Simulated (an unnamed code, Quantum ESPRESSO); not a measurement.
## LuPd3 (Pm-3m): electron–phonon coupling with Quantum ESPRESSO

What λ does ph.x give for LuPd3 (Pm-3m), and how does it hang on the broadening?

Main program and level: the unnamed code and Quantum ESPRESSO 7.5; DFT PBEsol, scalar-relativistic, plane waves, PAW, in the first sound run; inputs show where later runs differ.

Most raw output is cut from this account.

In doubt: a PseudoDojo file used here is known to give poor structures and forces (steps 3, 4), which bears on pressures, cells, forces and phonons.

## 1. Set-up

The structure is cubic, space group Pm-3m (No. 221). Conventional cell: a = 4.029 Å, b = 4.029 Å, c = 4.029 Å, α = 90.00°, β = 90.00°, γ = 90.00°. Nearest to Lu lie 12 Pd at 2.85 Å. Pd has 4 Lu at 2.85 Å and 8 Pd at 2.85 Å nearest. Farther neighbours are not listed.

## 2. Relaxation

The structure is brought to rest under this functional.

File input.yaml:

```yaml
crystal:
  lattice:
    - [4.029, 0.0, 0.0]
    - [0.0, 4.029, 0.0]
    - [0.0, 0.0, 4.029]
  atoms:
    - { symbol: Lu, position: [0.0, 0.0, 0.0] }
    - { symbol: Pd, position: [0.0, 0.5, 0.5] }
    - { symbol: Pd, position: [0.5, 0.0, 0.5] }
    - { symbol: Pd, position: [0.5, 0.5, 0.0] }
kpoints:
  mp_grid: { grid: [8, 8, 8] }
hamiltonian:
  xc: pbesol
scf:
  occupations: { method: gaussian, width: 0.1 }
output:
  forces: true
  stress: true
  eigenvalues: true
relax:
  adjacent_minimum: "off"
  f_tol: 0.005
  max_steps: 80
  cell: { stress_tol: 0.05 }
```

The run is started by

```console
$ dft run input.yaml --threads 8 --pin off --max-ram 16384MiB --backend cpu --events-out ev --progress --plain --runs-dir out
```

Run time: 5.8 s. Hardware: 8 threads of Arm Neoverse V1, shared host; peak memory 0.52 GiB; 40 s of CPU time.

Step by step:

```
step  energy less that of the first step (eV)  largest force component (eV/Å)  pressure (GPa)  volume (Å³)
   1                                   0.0000                          0.0000           -1.32        65.40
   2                                   0.0019                          0.0000            1.97        64.06
   3                                  -0.0025                          0.0000           -0.03        64.86
   4                                  -0.0023                          0.0000           -0.03        64.86
```

The log counts 1 steps on a newly chosen plane-wave basis, not all of them marked here; energy and pressure can jump at such steps. Relaxation step 2 was tried and not accepted.

```
conventional cell, symmetrised  before  after  change
                         a (Å)   4.029  4.018  -0.3 %
                         b (Å)   4.029  4.018  -0.3 %
                         c (Å)   4.029  4.018  -0.3 %
              volume (Å³/atom)   16.35  16.21  -0.8 %
```

This step gave:

```yaml
pressure: -0.02983 GPa
volume_per_atom: 16.21 Å³
metallic_on_mesh: yes
gap_on_the_k_mesh: 0 eV
```

The largest force is now zero by symmetry and the largest stress component 0.030 GPa, small enough for phonons.

## 3. Matrix elements on the k mesh: PseudoDojo files, cutoff 1360.57 eV, Fermi–Dirac smearing of 0.1 eV

The exported deformation potentials allow the same Gaussian double-delta sums that other programs print.

This step: DFT PBEsol, scalar-relativistic, plane waves, PseudoDojo norm-conserving pseudopotentials (unnamed code).

File input.yaml:

```yaml
crystal:
  lattice:
    - [4.0177553153, 0.0, 0.0]
    - [0.0, 4.0177553153, 0.0]
    - [0.0, 0.0, 4.0177553153]
  atoms:
    - { symbol: Lu, position: [0.0, 0.0, 0.0] }
    - { symbol: Pd, position: [0.0, 0.5, 0.5] }
    - { symbol: Pd, position: [0.5, 0.0, 0.5] }
    - { symbol: Pd, position: [0.5, 0.5, 0.0] }
kpoints:
  mp_grid: { grid: [6, 6, 6] }
hamiltonian:
  xc: pbesol
  pseudopotentials: { kind: nc, accuracy: standard }
scf:
  occupations: { method: fermi_dirac, width: 0.1 }
  n_extra_bands: 22
output:
  eigenvalues: true
basis:
  ecutwfc: 1360.569
phonons:
  method: dfpt
  qmesh: [2, 2, 2]
  temperatures: { t_max: 1000, t_step: 50 }
  qpath:
    path:
      - [[0.0, 0.0, 0.0], [0.0, 0.5, 0.0], [0.5, 0.5, 0.0], [0.0, 0.0, 0.0], [0.5, 0.5, 0.5], [0.0, 0.5, 0.0]]
      - [[0.5, 0.5, 0.5], [0.5, 0.5, 0.0]]
    npoints: 10
  electron_phonon_deformation_potentials: { window_half_width: 2.5 }
```

Run time: 5.2 min. Hardware: 8 threads; peak memory 4.5 GiB.

This step gave:

* zero point energy: 0.09465 eV/cell
* share of imaginary modes in the plain interpolation between solved wavevectors: 0
* highest frequency, solved or plainly interpolated: 195.1 cm⁻¹
* Debye temperature (second moment): 245 K

Allen's double-delta sum on the run's k mesh, delta = exp(-(x/sigma)^2)/(sigma sqrt(pi)); at the zone centre the sum is no linewidth. Double-delta sums, the first 40 of 48 rows:

```
  q1    q2    q3  star  mode  omega (meV)  lambda_q, sigma 0.05 eV  lambda_q, sigma 0.1 eV  lambda_q, sigma 0.2 eV  lambda_q, sigma 0.3 eV  lambda_q, sigma 0.4 eV  half width at sigma 0.2 (meV)  <D²> at sigma 0.2 ((eV/Å)²)  nesting at sigma 0.2 (1/eV²)
   0     0     0     1     1     -3.06e-7                        -                       -                       -                       -                       -                        9.94e-7                      9.19e-6                          4.07
   0     0     0     1     2     -2.17e-7                        -                       -                       -                       -                       -                        9.94e-7                      9.19e-6                          4.07
   0     0     0     1     3     -1.95e-7                        -                       -                       -                       -                       -                        9.94e-7                      9.19e-6                          4.07
   0     0     0     1     4        14.38                 4.32e-14                 6.76e-6                 2.56e-4                 3.60e-4                 4.86e-4                        2.62e-4                     0.002426                          4.07
   0     0     0     1     5        14.38                 4.32e-14                 6.76e-6                 2.56e-4                 3.60e-4                 4.86e-4                        2.62e-4                     0.002426                          4.07
   0     0     0     1     6        14.38                 4.32e-14                 6.76e-6                 2.56e-4                 3.60e-4                 4.86e-4                        2.62e-4                     0.002426                          4.07
   0     0     0     1     7        17.61                 1.92e-12                 2.89e-4                 0.01147                 0.01674                 0.01741                        0.01762                       0.1629                          4.07
   0     0     0     1     8        17.61                 1.92e-12                 2.89e-4                 0.01147                 0.01674                 0.01741                        0.01762                       0.1629                          4.07
   0     0     0     1     9        17.61                 1.92e-12                 2.89e-4                 0.01147                 0.01674                 0.01741                        0.01762                       0.1629                          4.07
   0     0     0     1    10        22.86                 1.37e-15                 8.26e-7                 5.89e-5                 1.59e-4                 2.90e-4                        1.52e-4                     0.001411                          4.07
   0     0     0     1    11        22.86                 1.37e-15                 8.26e-7                 5.89e-5                 1.59e-4                 2.90e-4                        1.52e-4                     0.001411                          4.07
   0     0     0     1    12        22.86                 1.37e-15                 8.26e-7                 5.89e-5                 1.59e-4                 2.90e-4                        1.52e-4                     0.001411                          4.07
   0     0  -0.5     3     1        10.44                  0.03033                 0.03648                 0.02798                 0.02435                 0.02128                         0.0151                       0.1976                         2.876
   0     0  -0.5     3     2        10.44                  0.03033                 0.03648                 0.02798                 0.02435                 0.02128                         0.0151                       0.1976                         2.876
   0     0  -0.5     3     3        12.59                  0.00214                0.004951                0.008992                0.007915                0.006939                       0.007059                      0.09236                         2.876
   0     0  -0.5     3     4        12.59                  0.00214                0.004951                0.008992                0.007915                0.006939                       0.007059                      0.09236                         2.876
   0     0  -0.5     3     5        15.33                  0.03121                 0.05041                 0.03377                 0.02764                 0.02838                        0.03932                       0.5145                         2.876
   0     0  -0.5     3     6         16.8                  0.05196                 0.09132                 0.07354                 0.05358                 0.04134                         0.1029                        1.346                         2.876
   0     0  -0.5     3     7        17.32                  0.08878                  0.1086                 0.05808                 0.03665                 0.02635                        0.08634                         1.13                         2.876
   0     0  -0.5     3     8        18.38                  0.01118                 0.01339                 0.01237                 0.01172                 0.01035                        0.02071                        0.271                         2.876
   0     0  -0.5     3     9        18.69                  0.00859                 0.01185                 0.01192                 0.01006                 0.00873                        0.02062                       0.2698                         2.876
   0     0  -0.5     3    10        18.69                  0.00859                 0.01185                 0.01192                 0.01006                 0.00873                        0.02062                       0.2698                         2.876
   0     0  -0.5     3    11        20.55                  0.01059                 0.01294                0.009673                0.007614                0.007355                        0.02023                       0.2647                         2.876
   0     0  -0.5     3    12        20.55                  0.01059                 0.01294                0.009673                0.007614                0.007355                        0.02023                       0.2647                         2.876
   0  -0.5  -0.5     3     1        11.05                  0.07366                 0.02055                 0.01481                 0.01681                  0.0166                       0.008954                       0.1192                         2.827
   0  -0.5  -0.5     3     2        11.05                  0.07366                 0.02055                 0.01481                 0.01681                  0.0166                       0.008954                       0.1192                         2.827
   0  -0.5  -0.5     3     3        11.58                  0.01324                 0.07265                 0.04551                 0.04059                 0.04048                        0.03023                       0.4024                         2.827
   0  -0.5  -0.5     3     4        13.12                  7.51e-4                0.007075                 0.02305                   0.022                 0.01834                        0.01966                       0.2618                         2.827
   0  -0.5  -0.5     3     5        13.81                 2.28e-10                 6.22e-6                 1.96e-4                 6.12e-4                0.001184                        1.85e-4                      0.00246                         2.827
   0  -0.5  -0.5     3     6        16.72                   0.2698                  0.1006                 0.05289                 0.03935                 0.03142                        0.07331                       0.9759                         2.827
   0  -0.5  -0.5     3     7        16.72                   0.2698                  0.1006                 0.05289                 0.03935                 0.03142                        0.07331                       0.9759                         2.827
   0  -0.5  -0.5     3     8        16.76                 3.58e-13                 8.79e-5                0.004956                0.007636                 0.00782                       0.006896                      0.09182                         2.827
   0  -0.5  -0.5     3     9        19.78                 0.005678                0.004661                0.005192                0.005947                0.005935                        0.01007                        0.134                         2.827
   0  -0.5  -0.5     3    10        19.78                 0.005678                0.004661                0.005192                0.005947                0.005935                        0.01007                        0.134                         2.827
   0  -0.5  -0.5     3    11         20.8                   0.2373                   0.099                 0.04487                 0.02717                 0.02044                        0.09618                        1.281                         2.827
   0  -0.5  -0.5     3    12        21.26                    0.108                 0.05983                 0.03359                 0.02213                 0.01731                        0.07522                        1.001                         2.827
-0.5  -0.5  -0.5     1     1        9.402                  0.02802                  0.0325                 0.01574                 0.01077                0.009326                       0.006896                      0.09869                          2.63
-0.5  -0.5  -0.5     1     2        9.402                  0.02802                  0.0325                 0.01574                 0.01077                0.009326                       0.006896                      0.09869                          2.63
-0.5  -0.5  -0.5     1     3        9.402                  0.02802                  0.0325                 0.01574                 0.01077                0.009326                       0.006896                      0.09869                          2.63
-0.5  -0.5  -0.5     1     4        11.38                 0.003428                0.004625                 0.01522                 0.02598                 0.03286                       0.009775                       0.1399                          2.63
```

Mean over the q mesh without its centre; few wavevectors enter, so none of the widths can be taken as converged. Table of coupling constant λ, lambda by Gaussian width:

```
Gaussian width (eV)  coupling constant λ, lambda
              0.050                        0.595
              0.100                        0.404
              0.200                        0.287
              0.300                        0.237
              0.400                        0.209
```

Among the solved wavevectors the lowest mode, translations apart, is 75.8 cm⁻¹, so these are real on this k mesh.

## 4. Ground state with pw.x

ph.x needs a tightly converged ground state on the same k mesh; the cell is that of the step before.

This step: DFT PBEsol, scalar-relativistic, plane waves, PseudoDojo norm-conserving pseudopotentials (Quantum ESPRESSO 7.5).

File pw.in:

```
&CONTROL
  calculation = 'scf'
  prefix      = 'x'
  outdir      = './tmp'
  pseudo_dir  = './pseudo'
  tprnfor     = .true.
  tstress     = .true.
/
&SYSTEM
  ibrav       = 1
  celldm(1)   = 7.59245718
  nat         = 4
  ntyp        = 2
  ecutwfc     = 100.0
  ecutrho     = 400.0
  occupations = 'smearing'
  smearing    = 'fd'
  degauss     = 0.00734986
  nbnd        = 56
/
&ELECTRONS
  conv_thr    = 1.0d-11
  mixing_beta = 0.5
/
ATOMIC_SPECIES
 Lu    174.9668  Lu.upf
 Pd    106.4200  Pd.upf
ATOMIC_POSITIONS crystal
 Lu     0.000000000   0.000000000   0.000000000
 Pd     0.000000000   0.500000000   0.500000000
 Pd     0.500000000   0.000000000   0.500000000
 Pd     0.500000000   0.500000000   0.000000000
K_POINTS automatic
 6 6 6 0 0 0
```

The run is started by

```console
$ OMP_NUM_THREADS=1 mpirun -n 8 pw.x -nk 8 -in pw.in > pw.x.log
```

This step gave:

| Property | Result |
| --- | --- |
| pressure | -0.506 GPa |

With these potentials, mesh and smearing the cell is at -0.51 GPa.

## 5. Phonons and couplings with ph.x: Fermi–Dirac smearing of 0.1 eV

ph.x gives each mode's frequency and linewidth; λ of a mode follows from Gaussian double-delta sums over the k mesh, here at four widths.

File ph.in:

```
phonons and couplings
&INPUTPH
  prefix          = 'x'
  outdir          = './tmp'
  tr2_ph          = 1.0d-15
  fildyn          = 'x.dyn'
  fildvscf        = 'dvscf'
  ldisp           = .true.
  nq1             = 2
  nq2             = 2
  nq3             = 2
  electron_phonon = 'simple'
  el_ph_ngauss    = 0
  el_ph_sigma     = 0.00734986
  el_ph_nsigma    = 4
  alpha_mix(1)    = 0.5
  amass(1)        = 174.9668
  amass(2)        = 106.42
/
```

The run is started by

```console
$ OMP_NUM_THREADS=1 mpirun -n 8 ph.x -nk 8 -in ph.in > ph.x.log
```

The run was cut off at its time limit.

The run did not finish in the time allowed, so it gives no couplings or resistivity.

## 6. What came out

```json
{"phonon run of the rows without a label of their own": "PBEsol, q 2×2×2, k 6×6×6", "softest mode on the q mesh": "75.8 cm⁻¹ at q = (0.5, 0.5, 0.5)", "highest frequency, solved or plainly interpolated": "195 cm⁻¹", "coupling λ by Gaussian sums at 0.2 eV, the unnamed code, PseudoDojo, cutoff 1361 eV, q 2×2×2, k 6×6×6": "0.287"}
```

**Reading.** In the last run that gave them, λ from the Gaussian sums still varies by a factor of 1.9 between widths of 0.1 and 0.4 eV; these sums hold few wavevectors and leave out the zone centre.

[Logs are printed without paths, hosts, clocks, repeated set-up lines and the standing remarks that a program may print on its own settings, such as how far it seeks lower states.]

[Hosts, paths, dates, database ids (printed as entryN), source tags and the programs' standing remarks are cut or masked in the printed files.]
